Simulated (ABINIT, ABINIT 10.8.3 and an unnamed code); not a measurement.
# Tellurium (P3_121, 3 atoms a cell): one GW calculation in two programs

Wanted: a cross-check of GW on Tellurium (P3_121, 3 atoms a cell) between programs and kinds of potentials.

Main program and level: ABINIT 10.8.3 and the unnamed code; PBE and many-body steps on it, plane waves.

This is a report of a sequence of runs, with most program output left out.

The database entry behind the starting cell differs from later determinations by our own check (inner coordinate of an old entry), so it need not match the best structure at ambient conditions.

### Step 1. The starting structure

It takes space group P3_121 (No. 152, trigonal). The conventional cell has a = 4.454 Å, b = 4.454 Å, c = 5.924 Å, α = 90.00°, β = 90.00°, γ = 120.00°. Te has 2 Te at 2.86 Å nearest.

The cell and positions come from the Crystallography Open Database and are kept as given unless a step says otherwise. Spin-orbit coupling is left out unless a step names it.

### Step 2. Empty states on the mesh, 3×3×2 mesh, 474 bands

This step: ABINIT 10.8.3; DFT, PBE, plane waves, norm-conserving pseudopotentials.

The sums over transitions need many empty states on a uniform mesh; this step solves for them.

The input, run.abi:

```
acell 3*1.0 Angstrom
rprim 
  4.454000000025 -0.000000000006 0.000000000000
  -2.227000000008 3.857277148481 0.000000000000
  0.000000000000 0.000000000000 5.924000000000
ntypat 1
znucl 52
natom 3
typat 1 1 1
xred 
  0.269000000000 0.000000000000 0.333333333333
  0.000000000000 0.269000000000 0.666666666667
  0.731000000000 0.731000000000 -0.000000000000
pp_dirpath "pseudos"
pseudos "Te.upf"
ecut 39
ngkpt 3 3 2
nshiftk 1
shiftk 0 0 0
kptopt 1
chksymbreak 0
iscf -2
irdden 1
istwfk *1
nband 474
nbdbuf 42
tolwfr 1e-09
nstep 60
prtvol 0
indata_prefix "in"
outdata_prefix "out"
tmpdata_prefix "tmp"
```

Started as:

```bash
> OMP_NUM_THREADS=1 mpirun -n 4 abinit run.abi > log
```

Numbers from this step:

| Property | Result |
| --- | --- |
| gap | 0.1888 eV |
| k of the valence top | 0.3333, 0.3333, 0.5 |
| k of the conduction bottom | 0.3333, 0.3333, 0.5 |
| least direct gap | 0.1888 eV |
| k points computed | 6 |
| lowest point of the top converged band, above the valence top | 130.3224 eV |

On this mesh the gap is 0.189 eV.

The density comes from a self-consistent run that is not shown.

### Step 3. Screening, 3×3×2 mesh, 197 bands, screening to 176.9 eV

The RPA dielectric matrix is built and inverted for each q.

This step: RPA screening on PBE, plane waves, norm-conserving pseudopotentials.

Edit run.abi of step 2 so:

```diff
@@ -21,10 +21,11 @@
 chksymbreak 0
-iscf -2
-irdden 1
 istwfk *1
-nband 474
-nbdbuf 42
-tolwfr 1e-09
-nstep 60
-prtvol 0
+occopt 1
+irdwfk 1
+optdriver 3
+nband 197
+ecuteps 6.5
+inclvkb 2
+awtr 1
+symchi 1
 indata_prefix "in"
```

This step gave:

| Item | Value |
| --- | --- |
| ε∞ with local fields, on this mesh, along the program's q direction | 1329 |
| the same without local fields | 1645 |
| plasma frequency | 31.23 eV |
| plane waves in the screening matrix | 529 |

Local fields lower ε∞ by 19 %. The value itself is an artefact of the mesh, where one narrow direct gap carries too much weight.

### Step 4. ABINIT, norm-conserving, Godby-Needs plasmon pole

The self-energy is evaluated for the states that the input lists, and the levels follow from it, in one-shot runs by the linearised quasiparticle equation.

This step: G0W0 on PBE, plane waves, norm-conserving pseudopotentials.

Edit run.abi of step 3 so:

```diff
@@ -24,8 +24,17 @@
 irdwfk 1
-optdriver 3
+optdriver 4
 nband 197
+gwcalctyp 0
+ecutsigx 39
+symsigma 1
+nkptgw 2
+kptgw 
+  0.3333333333 0.3333333333 0.5000000000
+  0.0000000000 0.0000000000 0.0000000000
+bdgw 
+  35 39
+  34 38
 ecuteps 6.5
-inclvkb 2
-awtr 1
-symchi 1
+irdscr 1
+ppmodel 1
 indata_prefix "in"
```

This step gave:

* G0W0 gap on the points computed: 0.4390 eV
* starting gap on the mesh: 0.1888 eV
* k of the valence top: 0.3333, 0.3333, 0.5
* k of the conduction bottom: 0.3333, 0.3333, 0.5
* Z at the valence top: 0.791
* Z at the conduction bottom: 0.793
* least direct G0W0 gap on the computed points: 0.4390 eV

The gap on the mesh goes from 0.19 eV to 0.44 eV, a correction of +0.25 eV.

### Step 5. The unnamed code, norm-conserving, Godby-Needs plasmon pole

This step: unnamed code; G0W0 on PBE, plane waves, norm-conserving pseudopotentials.

Now the one-shot GW correction: screening in the RPA, then the self-energy of the levels asked for.

The input, input.yaml:

```yaml
crystal:
  lattice:
    - [4.454, 0.0, 0.0]
    - [-2.227, 3.8572771485, 0.0]
    - [0.0, 0.0, 5.924]
  atoms:
    - { symbol: Te, position: [0.269, 0.0, 0.3333333333] }
    - { symbol: Te, position: [0.0, 0.269, 0.6666666667] }
    - { symbol: Te, position: [0.731, 0.731, 0.0] }
kpoints:
  mp_grid: { grid: [3, 3, 2] }
hamiltonian:
  xc: pbe
  pseudopotentials: { kind: nc, accuracy: stringent }
scf:
  occupations: { method: fixed }
gw:
  n_empty_bands: 161
  ecut_chi: 176.87
  qp_bands: [v2, c2]
  qp_kpoints: [[0.3333333333333, 0.3333333333333, 0.5], [0.0, 0.0, 0.0]]
  screening: { model: godby_needs }
  pair_densities: pseudo
  plasmon_pole_fit_frequency: 31.2321
basis:
  ecutwfc: 1061.24
```

Started as:

```bash
> dft run input.yaml --threads 4 --pin off --max-ram 14745MiB --backend cpu --events-out ev --progress --plain --runs-dir out
```

Elapsed: 21 s, on 4 threads; peak memory 1.8 GiB; 83 s of CPU time.

Numbers from this step:

| Quantity | Value |
| --- | --- |
| G0W0 gap on the points computed | 0.4284 eV |
| starting gap on the mesh | 0.1871 eV |
| Z at the valence top | 0.7878 |
| Z at the conduction bottom | 0.7897 |
| k of the valence top | 0.3333, 0.3333, -0.5 |
| k of the conduction bottom | 0.3333, 0.3333, -0.5 |
| gap by the linearised equation | 0.4287 eV |

Against G0W0 in ABINIT (3×3×2 mesh, 197 bands, screening to 176.9 eV, Godby-Needs plasmon pole), the gap moves by −0.011 eV.

### Step 6. The unnamed code, PAW, contour deformation

This step: G0W0 on PBE, plane waves, PAW.

input.yaml, the sections that differ from step 5:

```yaml
hamiltonian:
  xc: pbe
gw:
  n_empty_bands: 161
  ecut_chi: 176.87
  qp_bands: [v2, c2]
  qp_kpoints: [[0.3333333333333, 0.3333333333333, 0.5], [0.0, 0.0, 0.0]]
  screening: { model: contour_deformation }
# crystal, kpoints, scf: as in step 5
# basis: removed
```

Run time: 19 s. Hardware: 4 threads; peak memory 0.83 GiB.

Numbers from this step:

```yaml
g0w0_gap_on_the_points_computed: 0.4051 eV
starting_gap_on_the_mesh: 0.1800 eV
z_at_the_valence_top: 0.7327
z_at_the_conduction_bottom: 0.7359
k_of_the_valence_top: 0.3333, 0.3333, -0.5
k_of_the_conduction_bottom: 0.3333, 0.3333, -0.5
gap_by_the_linearised_equation: 0.4066 eV
```

Against G0W0 in ABINIT (3×3×2 mesh, 197 bands, screening to 176.9 eV, Godby-Needs plasmon pole), the gap moves by −0.034 eV.

### Step 7. The unnamed code, norm-conserving, contour deformation

This step: G0W0 on PBE, plane waves, norm-conserving pseudopotentials.

Edit input.yaml of step 6 so:

```diff
@@ -13,2 +13,3 @@
   xc: pbe
+  pseudopotentials: { kind: nc, accuracy: stringent }
 scf:
@@ -21 +22,4 @@
   screening: { model: contour_deformation }
+  pair_densities: pseudo
+basis:
+  ecutwfc: 1061.24
```

Elapsed: 34 s, on 4 threads; peak memory 1.8 GiB; 2.1 min of CPU time.

Numbers from this step:

| Property | Result |
| --- | --- |
| G0W0 gap on the points computed | 0.4022 eV |
| starting gap on the mesh | 0.1871 eV |
| k of the valence top | 0.3333, 0.3333, -0.5 |
| k of the conduction bottom | 0.3333, 0.3333, -0.5 |
| gap by the linearised equation | 0.4073 eV |

Against G0W0 in the unnamed code (3×3×2 mesh, 185 bands, screening to 176.87 eV, contour deformation), the gap moves by −0.003 eV.

### Step 8. The runs together

Times are wall times on the hardware named with each run, good to a factor of about two.

```csv
run,mesh,bands,screening cutoff (eV),DFT gap (eV),gap on the mesh (eV),direct (eV),ε∞ used,time
"ABINIT, norm-conserving, Godby-Needs plasmon pole",3×3×2,197,176.9,0.189,0.439,0.439,1328.57,-
"unnamed code, norm-conserving, Godby-Needs plasmon pole",3×3×2,197,176.87,0.187,0.428,-,1397.48,21 s
"unnamed code, PAW, contour deformation",3×3×2,185,176.87,0.180,0.405,-,1554.64,19 s
"unnamed code, norm-conserving, contour deformation",3×3×2,197,176.87,0.187,0.402,-,1397.48,34 s
```

### Step 9. Outcome

```yaml
abinit_norm_conserving_godby_needs_plasmon_pole: 0.439 eV
dft_norm_conserving_godby_needs_plasmon_pole: 0.428 eV
dft_paw_contour_deformation: 0.405 eV
dft_norm_conserving_contour_deformation: 0.402 eV
known_limits: not at the basis limit; model gap, bands may invert with spin-orbit coupling; screening runs away on this mesh; no spin-orbit coupling; coarse k mesh
```

What this shows: unnamed code, norm-conserving, Godby-Needs plasmon pole lies −0.011 eV from ABINIT, norm-conserving, Godby-Needs plasmon pole; the starts differ by −0.002 eV and the shifts by −0.009 eV. The unnamed code, PAW, contour deformation lies −0.034 eV from ABINIT, norm-conserving, Godby-Needs plasmon pole; the starts differ by −0.009 eV and the shifts by −0.025 eV. The unnamed code, norm-conserving, contour deformation lies −0.037 eV from ABINIT, norm-conserving, Godby-Needs plasmon pole; the starts differ by −0.002 eV and the shifts by −0.035 eV. The unnamed code solves the quasiparticle equation for its root while ABINIT linearises it; linearised, the unnamed code gives 0.407 eV, −0.032 eV from ABINIT. Rows with PAW differ in potentials and in the treatment of core-valence exchange; only pairs with norm-conserving files and the same frequency model test the programs themselves. The unnamed code builds its density on the GW mesh itself and its time holds the whole chain; ABINIT read a density from a denser mesh. Bands and cutoff are finite, so the gap is not at the basis limit. The miss can reach some tenths of an eV and take either sign; the mesh is an error of its own. In the G0W0 runs levels were corrected at 2 k points alone, so a gap called «on the mesh» is the least over those, and an edge elsewhere would be missed. The 3×3×2 mesh is coarse for this cell (its supercell is 12 Å along the shortest edge). The RPA ε∞ on it, from the PBE start, is 89.24 and 2051.60; such meshes misread the long-range screening, most where the gap is narrow. With atoms this heavy and so narrow a gap, spin-orbit coupling can invert the bands. These scalar-relativistic gaps are then model values, not to be set against experiment, and a spin-orbit change taken from DFT can't simply be added. On this mesh the RPA ε∞ passes 90, more than nearly any semiconductor shows; a coarse mesh does this where one point with a narrow direct gap carries much weight. The screening is then too strong, and the G0W0 gap should not be taken as the material's.

[Paths, hosts, dates, memory and timing lines, banners, echoed tables and standing remarks are left out of the program output.]

[Logs are printed without paths, hosts, clocks, repeated set-up lines and the standing remarks that a program may print on its own settings, such as how far it seeks lower states.]

[Runs of the session that timed out or met a known fault of the program may be left out.]

[Hosts, paths, dates, database ids (printed as entryN), source tags and the programs' standing remarks are cut or masked in the printed files.]

[G0W0 gaps are taken among the corrected bands and points alone; a level outside them can change the order at an edge.]

[Where the unnamed code stands beside ABINIT at settings called matched, ABINIT's density can come from a denser mesh and the files from another edition; pairs whose starting gaps differed by over 0.03 eV were left out, so agreement reads better than it is.]
